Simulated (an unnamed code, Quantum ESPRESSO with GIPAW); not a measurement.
## How far relaxation moves the shieldings of NaOH

Aim: relax the atoms of NaOH and see how far that moves its NMR shieldings.

The geometry is computed with Quantum ESPRESSO with GIPAW 8.0dev (patched build); DFT, PBE, plane-wave PAW (pslibrary 1.0.0 recipes), relaxation.

### 1. The structure

Symmetry: R3m, No. 160, trigonal system. Conventional cell: a = 3.811 Å, b = 3.811 Å, c = 7.622 Å, α = 90.00°, β = 90.00°, γ = 120.00°. Nearest to Na lie 3 H at 2.26 Å and 6 O at 2.44 to 2.65 Å. Nearest to O lie 1 H at 0.97 Å and 6 Na at 2.44 to 2.65 Å. Nearest to H lie 1 O at 0.97 Å and 3 Na at 2.26 Å. Farther neighbours and most contacts between anions are not listed.

### 2. A first single point

This run solves the electrons self-consistently at fixed geometry.

Input file input.yaml:

```yaml
crystal:
  lattice:
    - [1.9056533842, 1.1002294943, 2.5405123348]
    - [-1.9056533842, 1.1002294943, 2.5405123348]
    - [0.0, -2.2004589887, 2.5405123348]
  atoms:
    - { symbol: Na, position: [0.01403, 0.01403, 0.01403] }
    - { symbol: O, position: [0.485869, 0.485869, 0.485869] }
    - { symbol: H, position: [0.613306, 0.613306, 0.613306] }
kpoints:
  mp_grid: { grid: [6, 6, 6] }
scf:
  occupations: { method: fermi_dirac, width: 0.02 }
hamiltonian:
  xc: pbe
output:
  forces: true
  stress: true
  efg:
    quadrupole_moments_barn: { Na: 0.104, O: -0.02558, H: 0.00285783 }
```

Run with:

```sh
dft run input.yaml --threads 2 --pin off --max-ram 4096MiB --backend cpu --events-out ev --progress --plain --runs-dir out
```

Numbers of over 12 decimals in the logs are rounded to 6 here.

Log:

```text
Engine: dft, aarch64-unknown-linux-gnu
Pseudopotentials: kind: paw
Pseudopotential: Na, paw, valence charge 9, recommended cutoff 420 eV (normal), Na.paw
Pseudopotential: O, paw, valence charge 6, recommended cutoff 420 eV (normal), O.paw
Pseudopotential: H, paw, valence charge 1, recommended cutoff 420 eV (normal), H.paw
Functional definition: PBE
  parameter kappa = 0.804
  parameter beta = 0.066725
  exchange = pbe_x(kappa = kappa, mu = beta*pi^2/3)
  correlation = pbe_c(beta = beta)
Crystal: 3 atoms, lattice volume = 31.959 Å³
Basis set: ecut = 420 eV, 633 PW (Γ), exchange–correlation on 48×48×48 points (8 copies of the dense FFT grid, shifted against one another)
Bands: 12, of which v1, the nominal top of the filled ones, is band 8 counted from 1 (7 counted from 0)
Symmetry: 6 space group operations
Space group: R3m (ITA 160), of the structure as read, at distance tolerance 3.2e-5 Å
k-points: 32 of 216 (time reversal used)
Non-local potential: Na, projectors of the file, l = 0: 3, l = 1: 2, l = 2: 1
Non-local potential: O, projectors of the file, l = 0: 2, l = 1: 2, l = 2: 1
Non-local potential: H, projectors of the file, l = 0: 2, l = 1: 1
PAW form: soft (Blöchl's): semilocal exchange-correlation on the pseudo side does not see the compensation charge
PAW one-centre angular grid: Na, 110 points (default); XC on 64 Gauss nodes
PAW one-centre angular grid: O, 110 points (default); XC on 64 Gauss nodes
PAW one-centre angular grid: H, 110 points (default); XC on 64 Gauss nodes
Initial density: superposition of atomic densities (neutral atoms: chi_scale 0, normalization atom), corrected by the library's trained network
Initial wavefunctions: pseudopotential atomic-orbital guess
Functional: x = pbe(κ = 0.804, μ = 0.219515), c = pbe(β = 0.066725)
SCF iter   1: F=—  HF=-2071.070993 eV  |F-HF|=—  |Δ(HF+E_count)|=         —  Δρ=2.47e-3  dr2=1.87e-3  ethr=1.77e-3  ⟨swp⟩=5.9  Hψ=2194  notcnv=0
preconditioner: auto → none  [insulator: Δε(μ)=3.312 eV  Ē_g=23.042 eV  σ=0.020 eV  W_gap=1.00  n_scr=6 (ndim 8)  ℏωp=24.6 eV  f_vac=0.057  D(μ)=0.00/eV (n_scr^D=0)  ε∞_Penn≈2.1]
SCF iter   2: F=—  HF=-2071.070952 eV  |F-HF|=—  |Δ(HF+E_count)|=   4.06e-5  Δρ=1.12e-3  dr2=3.45e-4  ethr=1.17e-5  ⟨swp⟩=2.4  Hψ=896  notcnv=0
SCF iter   3: F=—  HF=-2071.071114 eV  |F-HF|=—  |Δ(HF+E_count)|=   1.62e-4  Δρ=8.87e-4  dr2=2.07e-4  ethr=2.16e-6  ⟨swp⟩=2.0  Hψ=639  notcnv=0
SCF iter   4: F=—  HF=-2071.071077 eV  |F-HF|=—  |Δ(HF+E_count)|=   3.77e-5  Δρ=1.57e-4  dr2=3.77e-6  ethr=1.30e-6  ⟨swp⟩=2.0  Hψ=485  notcnv=0
SCF iter   5: F=—  HF=-2071.071068 eV  |F-HF|=—  |Δ(HF+E_count)|=   8.81e-6  Δρ=4.82e-5  dr2=2.98e-7  ethr=2.36e-8  ⟨swp⟩=2.8  Hψ=642  notcnv=0
SCF iter   6: F=-2071.071068 eV  HF=-2071.071068 eV  |F-HF|=1.03e-8  |Δ(HF+E_count)|=   4.02e-7  Δρ=9.31e-6  dr2=1.29e-8  ethr=6.25e-10  ⟨swp⟩=4.1  Hψ=1188  notcnv=0
SCF 1 converged in 6 iterations: F = -2071.071068 eV  dr2 = 1.29e-8
[...]
SCF converged after 6 iterations
Free energy (F): -2071.071068 eV
Harris-Foulkes:  -2071.071068 eV  (|F-HF|=1.03e-8)
Internal energy: -2071.071068 eV  (E = F + TS)
E sigma→0 (E₀):  -2071.071068 eV
Fermi energy:    3.434595 eV
--- Per-component energies (eV) ---
  E_band       = -242.514892
  E_kinetic    = 310.771327
  E_local      = -1614.709157  (includes V_loc(G=0)·N_el)
  E_nonlocal   = 164.951335
  E_hartree    = 564.719729
  E_xc         = -122.572616
  E_vxc        = -156.836965  (∫ρ·V_xc dr)
  E_paw        = -421.769812  (= ΣΔE_a)
  E_vpaw       = -76.134294  (= ΣTr[D̂ρ^β])
  E_aug_tail   = 0.001100  (compensation charges beyond the density's cutoff)
  E_ewald      = -952.462975
  E_smearing   = -0.000000  (= −TS)
  E_closure    = -0.000000  (closes the sum)
  Σ components = -2071.071068   (vs F -2071.071068, Δ=0.00e0)
--- Forces (eV/Å), atoms counted from 1 ---
  atom   1  Na    -0.00000000    -0.00000000     0.07149708
  atom   2  O      0.00000000     0.00000000    -0.02783461
  atom   3  H      0.00000000     0.00000000    -0.04372276
  max |Σ_I F_I| component: 6.03e-5 eV/Å
--- Stress (GPa, compression-positive) ---
       -0.645153      -0.000000       0.000000
       -0.000000      -0.645153      -0.000000
        0.000000      -0.000000      -0.495834
  P = ⅓ Tr σ = -0.5954 GPa (-5.954 kbar)
--- PAW observables at the nuclei: V_zz in 10²¹ V/m², potentials from the cell's mean, atoms counted from 1 ---
  atom   1  Na V_zz =    +0.427007   η = 0.0000   by run symmetry: allowed   C_q = +1.0738 MHz
            electrostatic potential = -975.257921 V   contact ρ = none
  atom   2  O  V_zz =   +14.008091   η = 0.0000   by run symmetry: allowed   C_q = -8.6643 MHz
            electrostatic potential = -617.819157 V   contact ρ = none
  atom   3  H  V_zz =    +4.402193   η = 0.0000   by run symmetry: allowed   C_q = +0.3042 MHz
            electrostatic potential = -35.621256 V   contact ρ = none
```

Run time: 1.5 s. Hardware: 2 threads of Arm Neoverse N1, shared host; peak memory 0.28 GiB.

| Property | Result |
| --- | --- |
| free energy | -2071.0711 eV |
| Fermi energy | 3.435 eV |
| gap by band count | 3.312 eV |
| electrons | 16 |
| symmetry operations | 6 |
| pressure | -0.5954 GPa |

The run ends at a pressure of -0.60 GPa, with forces up to 0.071 eV/Å.

[end of part 1 of 2]

[Banner, clock, file and message-heading lines were taken out of the pw.x and gipaw.x logs.]

[Logs are printed without paths, hosts, clocks, repeated set-up lines and the standing remarks that a program may print on its own settings, such as how far it seeks lower states.]

[Hosts, paths, dates, database ids (printed as entryN), source tags and the programs' standing remarks are cut or masked in the printed files.]
